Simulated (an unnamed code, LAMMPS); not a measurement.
# Glassy 79TiO2-21SiO2 (mol %) (99 atoms): cost and accuracy of settings

One fixed geometry of glassy 79TiO2-21SiO2 (mol %) (99 atoms) is solved on a ladder of settings. A setting counts as converged where the r.m.s. difference of forces stays under 1 % of the r.m.s. force.

Program: the unnamed code. Level of theory: Kohn-Sham DFT, PBE, PAW (set soft_2), plane waves. Results are calculated unless marked as measured.

### Step 1. Starting point

The cell holds 99 atoms: 26 Ti, 7 Si and 66 O. Cell: a = 11.376 Å, b = 11.376 Å, c = 11.376 Å, α = 90.0°, β = 90.0°, γ = 90.0°. 99 atoms (26 Ti, 7 Si, 66 O) placed at random at 3.23 g/cm³, melted at 4000 K for 10 ps at fixed volume with the Morse and Coulomb pair potential with partial charges (Pedone, Malavasi, Menziani, Cormack and Segre, J. Phys. Chem. B 110, 11780 (2006)). Quenched from 4000 K to 300 K at 50 K/ps and fixed volume, held 10 ps at zero pressure.

Limits known from the start: The quench rate of 50 K/ps is many orders above laboratory rates, so the cell is likely richer in defects and strain than a real sample. The starting topology of bonds comes from the classical model, and needn't be the one that DFT or experiment would give. The Brillouin zone is sampled at Γ only, in a cell whose shortest periodic width is 11 Å.

### Step 2. The classical run that made the cell

A classical potential makes the cell.

This step: classical MD, Morse and Coulomb pair potential with partial charges (Pedone, Malavasi, Menziani, Cormack and Segre, J. Phys. Chem. B 110, 11780 (2006)) (LAMMPS 22 Jul 2025 - Update 4).

in.lmp

```
# melt-quench of Ti26Si7O66
units metal
atom_style charge
boundary p p p
region box block 0 10.8727 0 10.8727 0 10.8727
create_box 3 box
mass 1 47.8670   # Ti
mass 2 28.0850   # Si
mass 3 15.9990   # O
create_atoms 1 random 26 464543 NULL overlap 1.5 maxtry 2000
create_atoms 2 random 7 464550 NULL overlap 1.5 maxtry 2000
create_atoms 3 random 66 464557 NULL overlap 1.5 maxtry 2000
pair_style hybrid/overlay pedone 5.5 coul/long 8.0
pair_coeff * * coul/long
pair_coeff 1 3 pedone 0.024235 2.254703 2.708943 1   # Ti-O
pair_coeff 2 3 pedone 0.340554 2.006700 2.100000 1   # Si-O
pair_coeff 3 3 pedone 0.042395 1.379316 3.618701 22   # O-O
set type 1 charge 2.4
set type 2 charge 2.4
set type 3 charge -1.2
kspace_style pppm 1.0e-4
neigh_modify delay 0 every 1 check yes
thermo_style custom step time temp pe press density
thermo_modify norm yes
timestep 0.002
thermo 100
min_style cg
minimize 1e-4 1e-4 200 2000
reset_timestep 0
velocity all create 4000 464544 mom yes dist gaussian
fix lim all nve/limit 0.05
fix lan all langevin 4000 4000 0.2 464545 zero yes
thermo 500
run 1000 post no
# [... 7 lines left out ...]
fix md all nvt temp 4000 300 0.2
run 37000 post no
unfix md
thermo 1666
fix md all npt temp 300 300 0.2 iso 0 0 2
run 5000 post no
unfix md
write_dump all custom glass.dump id type xs ys zs modify sort id
```

Command:

```bash
$ lmp -in in.lmp -log none -nocite
```

Numbers of over 12 decimals in the logs are rounded to 6 here.

What it wrote:

```text
LAMMPS (22 Jul 2025 - Update 4)
Created orthogonal box = (0 0 0) to (10.8727 10.8727 10.8727)
Created 26 atoms
Created 7 atoms
Created 66 atoms
PPPM initialization ...
  G vector (1/distance) = 0.38248421
  grid = 12 12 12
  estimated relative force accuracy = 6.8213824e-05
   Step          Time           Temp          PotEng         Press         Density
         0   0              0             -3.7383564      746738.98      3.226025
        84   0.168          0             -15.838645      12535.958      3.226025
Minimization stats:
  Stopping criterion = energy tolerance
[... 17 lines left out ...]
[... 1 line left out ...]
   Step          Time           Temp          PotEng         Press         Density
[... 12 lines left out ...]
   Step          Time           Temp          PotEng         Press         Density
[... 1 line left out ...]
     43316   86.632         266.26209     -15.938843      7109.9522      2.9985417
     44982   89.964         317.5628      -15.935542      4791.2372      2.8217448
     46648   93.296         284.3792      -15.941322      7400.5788      2.8383906
     48000   96             288.28192     -15.942693      10047.377      2.816502
```

### Step 3. Plane-wave single point

This run is the reference for what follows, at a cutoff of 420 eV.

input.yaml

```yaml
crystal:
  lattice:
    - [11.37601, 0.0, 0.0]
    - [0.0, 11.37601, 0.0]
    - [0.0, 0.0, 11.37601]
  atoms:
    - { symbol: Ti, position: [0.39256, 0.53901, 0.46636] }
    - { symbol: Ti, position: [0.708, 0.31242, 0.81023] }
    - { symbol: Ti, position: [0.35017, 0.02637, 0.60685] }
    - { symbol: Ti, position: [0.18694, 0.34111, 0.35958] }
    - { symbol: Ti, position: [0.098, 0.60552, 0.33762] }
    - { symbol: Ti, position: [0.51635, 0.27069, 0.49532] }
    - { symbol: Ti, position: [0.29457, 0.81431, 0.38932] }
    - { symbol: Ti, position: [0.47698, 0.94698, 0.88133] }
    - { symbol: Ti, position: [0.71454, 0.95506, 0.46861] }
    - { symbol: Ti, position: [0.96, 0.84808, 0.3674] }
    - { symbol: Ti, position: [0.02811, 0.48921, 0.99425] }
    - { symbol: Ti, position: [0.99739, 0.14658, 0.30375] }
    - { symbol: Ti, position: [0.10001, 0.35709, 0.64899] }
    - { symbol: Ti, position: [0.50287, 0.6288, 0.09506] }
    - { symbol: Ti, position: [0.22017, 0.2509, 0.03812] }
    - { symbol: Ti, position: [0.80886, 0.58434, 0.31823] }
    - { symbol: Ti, position: [0.44971, 0.3486, 0.20334] }
    - { symbol: Ti, position: [0.83664, 0.32541, 0.48464] }
    - { symbol: Ti, position: [0.22399, 0.60503, 0.78428] }
    - { symbol: Ti, position: [0.82814, 0.6845, 0.0376] }
    - { symbol: Ti, position: [0.6442, 0.11695, 0.22173] }
    - { symbol: Ti, position: [0.82316, 0.98016, 0.00472] }
    - { symbol: Ti, position: [0.01662, 0.70672, 0.60771] }
    - { symbol: Ti, position: [0.82848, 0.29494, 0.10192] }
    - { symbol: Ti, position: [0.53943, 0.6644, 0.80313] }
    - { symbol: Ti, position: [0.2003, 0.70866, 0.06686] }
    - { symbol: Si, position: [0.48427, 0.22356, 0.93948] }
    - { symbol: Si, position: [0.09864, 0.09609, 0.73635] }
    - { symbol: Si, position: [0.63507, 0.68752, 0.52734] }
    - { symbol: Si, position: [0.82242, 0.05985, 0.72285] }
    - { symbol: Si, position: [0.46525, 0.88611, 0.14903] }
    - { symbol: Si, position: [0.84537, 0.5552, 0.7841] }
    - { symbol: Si, position: [0.1174, 0.99097, 0.99405] }
    - { symbol: O, position: [0.62388, 0.8329, 0.5123] }
    - { symbol: O, position: [0.06833, 0.61169, 0.49742] }
    - { symbol: O, position: [0.15686, 0.85526, 0.03336] }
    - { symbol: O, position: [0.50698, 0.24625, 0.08273] }
    - { symbol: O, position: [0.76202, 0.61297, 0.16959] }
    - { symbol: O, position: [0.7895, 0.0004, 0.85001] }
    - { symbol: O, position: [0.71212, 0.26378, 0.2023] }
    - { symbol: O, position: [0.36817, 0.85751, 0.25468] }
    - { symbol: O, position: [0.9455, 0.68164, 0.31717] }
    - { symbol: O, position: [0.1316, 0.0275, 0.85473] }
    - { symbol: O, position: [0.99166, 0.9907, 0.30848] }
    - { symbol: O, position: [0.10365, 0.23725, 0.74751] }
    - { symbol: O, position: [0.41322, 0.91087, 0.02111] }
    - { symbol: O, position: [0.52279, 0.62275, 0.45732] }
    - { symbol: O, position: [0.75584, 0.4542, 0.75808] }
    - { symbol: O, position: [0.80242, 0.87548, 0.36432] }
    - { symbol: O, position: [0.9026, 0.19686, 0.4187] }
    - { symbol: O, position: [0.89395, 0.63202, 0.67568] }
    - { symbol: O, position: [0.9432, 0.20976, 0.17402] }
    - { symbol: O, position: [0.68316, 0.29587, 0.51202] }
    - { symbol: O, position: [0.08869, 0.44794, 0.31099] }
    - { symbol: O, position: [0.97897, 0.0015, 0.01256] }
    - { symbol: O, position: [0.74699, 0.06258, 0.10541] }
    - { symbol: O, position: [0.12214, 0.36382, 0.00345] }
    - { symbol: O, position: [0.96791, 0.82555, 0.52676] }
    - { symbol: O, position: [0.3575, 0.68104, 0.07115] }
    - { symbol: O, position: [0.29747, 0.6642, 0.44471] }
    - { symbol: O, position: [0.95213, 0.48924, 0.84944] }
    - { symbol: O, position: [0.16917, 0.48457, 0.7098] }
    - { symbol: O, position: [0.96456, 0.06959, 0.71054] }
    - { symbol: O, position: [0.13387, 0.80954, 0.36469] }
    - { symbol: O, position: [0.55047, 0.77177, 0.14271] }
    - { symbol: O, position: [0.17036, 0.60493, 0.93931] }
    - { symbol: O, position: [0.16292, 0.6473, 0.20072] }
    - { symbol: O, position: [0.45332, 0.41021, 0.54063] }
    - { symbol: O, position: [0.13199, 0.71018, 0.71437] }
    - { symbol: O, position: [0.13433, 0.19984, 0.33066] }
    - { symbol: O, position: [0.33922, 0.91817, 0.49963] }
    - { symbol: O, position: [0.44379, 0.14774, 0.56642] }
    - { symbol: O, position: [0.80945, 0.83052, 0.03753] }
    - { symbol: O, position: [0.76074, 0.0072, 0.60694] }
    - { symbol: O, position: [0.98133, 0.64592, 0.04038] }
    - { symbol: O, position: [0.74415, 0.63803, 0.45475] }
    - { symbol: O, position: [0.61085, 0.65068, 0.66225] }
    - { symbol: O, position: [0.91228, 0.42817, 0.08512] }
    [... 15 atom lines left out ...]
    - { symbol: O, position: [0.52192, 0.0917, 0.91067] }
    - { symbol: O, position: [0.29851, 0.30628, 0.17164] }
    - { symbol: O, position: [0.76892, 0.18951, 0.73809] }
    - { symbol: O, position: [0.53449, 0.00794, 0.17631] }
    - { symbol: O, position: [0.82646, 0.4359, 0.365] }
    - { symbol: O, position: [0.4995, 0.49213, 0.17131] }
kpoints:
  mp_grid: { grid: [1, 1, 1] }
hamiltonian:
  xc: pbe
scf:
  occupations: { method: gaussian, width: 0.025 }
output:
  forces: true
  stress: true
  populations: true
  dos:
    method: { smearing: { sigma: 0.08 } }
    de: 0.1
    projected: { site_lists: { O: [O], Si: [Si], Ti: [Ti] } }
  eigenvalues: true
  write_density: true
  write_potential: true
  volumetric_format: npy
  elf: true
```

Command:

```bash
$ dft run input.yaml --threads 4 --pin off --max-ram 8192MiB --backend cpu --events-out ev --progress --plain --runs-dir out
```

What it wrote:

```text
Engine: dft, x86_64-unknown-linux-gnu
Pseudopotentials: kind: paw
Pseudopotential: Ti, paw, valence charge 12, recommended cutoff 420 eV (normal), Ti.paw
Pseudopotential: Si, paw, valence charge 4, recommended cutoff 420 eV (normal), Si.paw
Pseudopotential: O, paw, valence charge 6, recommended cutoff 420 eV (normal), O.paw
[... 5 lines on functional and potentials left out ...]
Crystal: 99 atoms, lattice volume = 1472.210 Å³
Basis set: ecut = 420 eV, 28671 PW (Γ), exchange–correlation on 160×160×160 points (8 copies of the dense FFT grid, shifted against one another)
Bands: 467, of which v1, the nominal top of the filled ones, is band 368 counted from 1 (367 counted from 0)
Symmetry: 1 space group operations
Space group: P1 (ITA 1), of the structure as read, at distance tolerance 1.1e-4 Å
k-points: 1
[... 7 lines on functional and potentials left out ...]
Initial density: superposition of atomic densities (neutral atoms: chi_scale 0, normalization atom), corrected by the library's trained network
Initial wavefunctions: pseudopotential atomic-orbital guess
Functional: x = pbe(κ = 0.804, μ = 0.219515), c = pbe(β = 0.066725)
SCF iter   1: F=—  HF=-107007.844515 eV  |F-HF|=—  |Δ(HF+E_count)|=         —  Δρ=4.09e-3  dr2=3.57e-1  ethr=1.77e-3  ⟨swp⟩=6.0  Hψ=1720  notcnv=0  defer=56
preconditioner: auto → Resta (q_TF=auto, 2.431 Å⁻¹)  ε∞=5.5  [insulator: Δε(μ)=2.843 eV  Ē_g=10.534 eV  σ=0.025 eV  W_gap=1.00  n_scr=364 (ndim 8)  ℏωp=22.2 eV  f_vac=0.203  D(μ)=0.00/eV (n_scr^D=0)  ε∞_Penn≈5.5]
SCF iter   2: F=—  HF=-107007.812518 eV  |F-HF|=—  |Δ(HF+E_count)|=   3.20e-2  Δρ=2.19e-3  dr2=7.41e-2  ethr=4.85e-5  ⟨swp⟩=2.0  Hψ=625  notcnv=0  defer=92
SCF iter   3: F=—  HF=-107007.809646 eV  |F-HF|=—  |Δ(HF+E_count)|=   2.87e-3  Δρ=1.11e-3  dr2=3.22e-2  ethr=1.01e-5  ⟨swp⟩=2.0  Hψ=578  notcnv=0  defer=92
SCF iter   4: F=—  HF=-107007.807943 eV  |F-HF|=—  |Δ(HF+E_count)|=   1.70e-3  Δρ=5.50e-4  dr2=7.28e-3  ethr=4.38e-6  ⟨swp⟩=2.0  Hψ=578  notcnv=0  defer=92
SCF iter   5: F=—  HF=-107007.807229 eV  |F-HF|=—  |Δ(HF+E_count)|=   7.14e-4  Δρ=2.70e-4  dr2=1.46e-3  ethr=9.89e-7  ⟨swp⟩=2.0  Hψ=580  notcnv=0  defer=92
SCF iter   6: F=—  HF=-107007.807309 eV  |F-HF|=—  |Δ(HF+E_count)|=   8.04e-5  Δρ=1.59e-4  dr2=4.63e-4  ethr=1.98e-7  ⟨swp⟩=2.0  Hψ=601  notcnv=0  defer=92
SCF iter   7: F=—  HF=-107007.807354 eV  |F-HF|=—  |Δ(HF+E_count)|=   4.41e-5  Δρ=6.76e-5  dr2=7.69e-5  ethr=6.29e-8  ⟨swp⟩=2.0  Hψ=601  notcnv=0  defer=92
SCF iter   8: F=—  HF=-107007.807290 eV  |F-HF|=—  |Δ(HF+E_count)|=   6.37e-5  Δρ=3.13e-5  dr2=1.70e-5  ethr=1.04e-8  ⟨swp⟩=2.0  Hψ=805  notcnv=0  defer=92
SCF iter   9: F=—  HF=-107007.807298 eV  |F-HF|=—  |Δ(HF+E_count)|=   7.74e-6  Δρ=1.88e-5  dr2=5.92e-6  ethr=2.31e-9  ⟨swp⟩=2.0  Hψ=611  notcnv=0  defer=92
SCF iter  10: F=—  HF=-107007.807299 eV  |F-HF|=—  |Δ(HF+E_count)|=   1.15e-6  Δρ=7.96e-6  dr2=1.19e-6  ethr=8.05e-10  ⟨swp⟩=2.0  Hψ=611  notcnv=0  defer=92
SCF iter  11: F=—  HF=-107007.807299 eV  |F-HF|=—  |Δ(HF+E_count)|=   4.12e-7  Δρ=3.23e-6  dr2=2.07e-7  ethr=1.61e-10  ⟨swp⟩=2.0  Hψ=611  notcnv=0  defer=92
SCF iter  12: F=-107007.807299 eV  HF=-107007.807299 eV  |F-HF|=6.34e-9  |Δ(HF+E_count)|=   1.18e-7  Δρ=2.17e-6  dr2=8.74e-8  ethr=1.36e-11  ⟨swp⟩=15.0  Hψ=3275  notcnv=0
SCF 1 converged in 12 iterations: F = -107007.807299 eV  dr2 = 8.74e-8
  greatest PAW one-centre occupation: 0.999 electrons in one spin orbital (limit 2), on the Ti atom at site 21 (counted from 0), in its partial waves of l = 0
SCF converged after 12 iterations
Free energy (F): -107007.807299 eV
Harris-Foulkes:  -107007.807299 eV  (|F-HF|=6.34e-9)
Internal energy: -107007.807299 eV  (E = F + TS)
E sigma→0 (E₀):  -107007.807299 eV
Fermi energy:    4.857928 eV
--- Per-component energies (eV) ---
  E_band       = -8537.404969
  E_kinetic    = 19073.014731
  E_local      = -72411.558849  (includes V_loc(G=0)·N_el)
  E_nonlocal   = 3438.118245
  E_hartree    = 28942.480772
  E_xc         = -7820.097257
  E_vxc        = -9747.046632  (∫ρ·V_xc dr)
  E_paw        = -41239.742192  (= ΣΔE_a)
  E_vpaw       = -6775.066283  (= ΣTr[D̂ρ^β])
  E_aug_tail   = 0.166568  (compensation charges beyond the density's cutoff)
  E_ewald      = -36990.189317
  E_smearing   = -0.000000  (= −TS)
  E_closure    = 0.000000  (closes the sum)
  Σ components = -107007.807299   (vs F -107007.807299, Δ=0.00e0)
--- Forces (eV/Å), atoms counted from 1 ---
  atom   1  Ti    -0.10750409    -1.11079516    -0.58351596
  atom   2  Ti     1.62030337    -0.17443157     1.84058304
  atom   3  Ti    -2.24983910     0.97768000     1.83985886
  atom   4  Ti     2.54961072     1.43360561     0.92900034
  atom   5  Ti    -0.60148994     1.13204571     1.87392772
  atom   6  Ti     1.71243812     1.52078542     0.05582355
  atom   7  Ti    -2.16985078     0.05889649    -0.69082073
  atom   8  Ti    -1.28713787    -0.17301114    -0.64054888
  atom   9  Ti    -0.12950104    -1.22356694    -1.48419159
  atom  10  Ti     1.12162261    -0.40184675     0.74332442
  atom  11  Ti    -2.13918154     1.66594594    -1.63974796
  atom  12  Ti    -2.71108433    -1.35490499    -0.37152979
  atom  13  Ti    -1.84917293     0.43247015    -0.29698606
  atom  14  Ti    -0.31154245     0.41703534    -1.36938743
[...]
atom  98  O      0.48811052    -0.16362335    -0.22902753
  atom  99  O      0.38725215    -0.02782659     0.93005816
  max |Σ_I F_I| component: 1.68e-4 eV/Å
--- Stress (GPa, compression-positive) ---
        7.264021      -0.228260       0.148460
       -0.228260       9.684131       0.373705
        0.148459       0.373705       5.789878
  P = ⅓ Tr σ = 7.5793 GPa (75.793 kbar)
--- Band table (eV) ---
  k-point 0: bands = ["-52.9797", "-52.7362", "-52.7214", "-52.6703", [... 451 levels ...], "9.0901", "9.1057", "9.1630", "9.2168", "9.2235", "9.2662", "9.3032", "9.3419", "9.3526", "9.3905", "9.4259", "9.4778"]
--- Löwdin populations: 99 sites ---
  site symbol       q [e]
     0     Ti     10.6304
     1     Ti     10.6051
     2     Ti     10.6286
[...]
98      O      6.6194
  spilling = 0.005086 (of n_electrons = 736.000000)
```

Wall time 20 s (4 threads of AMD EPYC 9R14 (Zen 4), shared host); peak memory 2.2 GiB.

Reading the cycles: dr2 is the Hartree energy of the density residual (eV), the measure of convergence; HF is the Harris–Foulkes estimate of the energy, which meets the free energy F at convergence.

Numbers from this run:

```yaml
free_energy: -107007.8073 eV
free_energy_per_atom: -1080.8869 eV/atom
scf_cycles: 12
pressure: 7.579 GPa
r_m_s_force_component: 1.043 eV/Å
longest_force: 4.198 eV/Å
fermi_energy: 4.858 eV
spacing_of_highest_filled_and_lowest_empty_level: 2.743 eV
spilling_of_the_projection: 0.005086
```

The r.m.s. force component of 1.0 eV/Å and the pressure of 7.6 GPa set the scale for the differences below.

### Step 4. Accuracy high

The program's preset is set to high. The cutoff stays at 420 eV, so this doesn't test the plane-wave basis.

Edit input.yaml of step 3 so:

```diff
@@ -22,5 +22,2 @@
   eigenvalues: true
-  write_density: true
-  write_potential: true
-  volumetric_format: npy
-  elf: true
+accuracy: high
```

What it wrote:

```text
[...]
Crystal: 99 atoms, lattice volume = 1472.210 Å³
Basis set: ecut = 420 eV, 28671 PW (Γ), exchange–correlation on 180×180×180 points (8 copies of the dense FFT grid, shifted against one another)
Bands: 467, of which v1, the nominal top of the filled ones, is band 368 counted from 1 (367 counted from 0)
Symmetry: 1 space group operations
[...]
k-points: 1
[...]
SCF iter   1: F=—  HF=-107007.844643 eV  |F-HF|=—  |Δ(HF+E_count)|=         —  Δρ=4.09e-3  dr2=3.57e-1  ethr=1.77e-3  ⟨swp⟩=6.0  Hψ=1720  notcnv=0  defer=56
[...]
SCF iter  15: F=—  HF=-107007.807299 eV  |F-HF|=—  |Δ(HF+E_count)|=   1.12e-9  Δρ=2.78e-7  dr2=1.47e-9  ethr=1.00e-12  ⟨swp⟩=2.0  Hψ=590  notcnv=0
SCF iter  16: F=-107007.807299 eV  HF=-107007.807299 eV  |F-HF|=1.75e-10  |Δ(HF+E_count)|=  8.29e-10  Δρ=1.90e-7  dr2=6.57e-10  ethr=1.00e-12  ⟨swp⟩=4.0  Hψ=1207  notcnv=0
SCF 1 converged in 16 iterations: F = -107007.807299 eV  dr2 = 6.57e-10
[...]
SCF converged after 16 iterations
Free energy (F): -107007.807299 eV
[...]
Internal energy: -107007.807299 eV  (E = F + TS)
E sigma→0 (E₀):  -107007.807299 eV
Fermi energy:    4.857925 eV
[...]
Σ components = -107007.807299   (vs F -107007.807299, Δ=0.00e0)
--- Forces (eV/Å), atoms counted from 1 ---
  atom   1  Ti    -0.10750312    -1.11077089    -0.58355751
  atom   2  Ti     1.62029265    -0.17443304     1.84056806
  atom   3  Ti    -2.24985806     0.97769426     1.83984279
  atom   4  Ti     2.54962398     1.43361164     0.92898818
[...]
atom  99  O      0.38725896    -0.02779293     0.93004523
  max |Σ_I F_I| component: 1.18e-5 eV/Å
--- Stress (GPa, compression-positive) ---
        7.264043      -0.228284       0.148462
       -0.228284       9.684124       0.373713
        0.148461       0.373713       5.789877
  P = ⅓ Tr σ = 7.5793 GPa (75.793 kbar)
--- Band table (eV) ---
[...]
--- Löwdin populations: 99 sites ---
  site symbol       q [e]
     0     Ti     10.6304
     1     Ti     10.6051
     2     Ti     10.6286
[...]
98      O      6.6194
  spilling = 0.005086 (of n_electrons = 736.000000)
```

Run time: 23 s. Hardware: 4 threads; peak memory 2.4 GiB; 85 s of CPU time.

Forces differ from the reference by 0.021 meV/Å r.m.s., 0.002 % of their size, well within a tolerance of 1 %.

(Part 1 of 4 ends here.)

[Logs are printed without paths, hosts, clocks, repeated set-up lines and the standing remarks that a program may print on its own settings, such as how far it seeks lower states.]

[Hosts, paths, dates, database ids (printed as entryN), source tags and the programs' standing remarks are cut or masked in the printed files.]
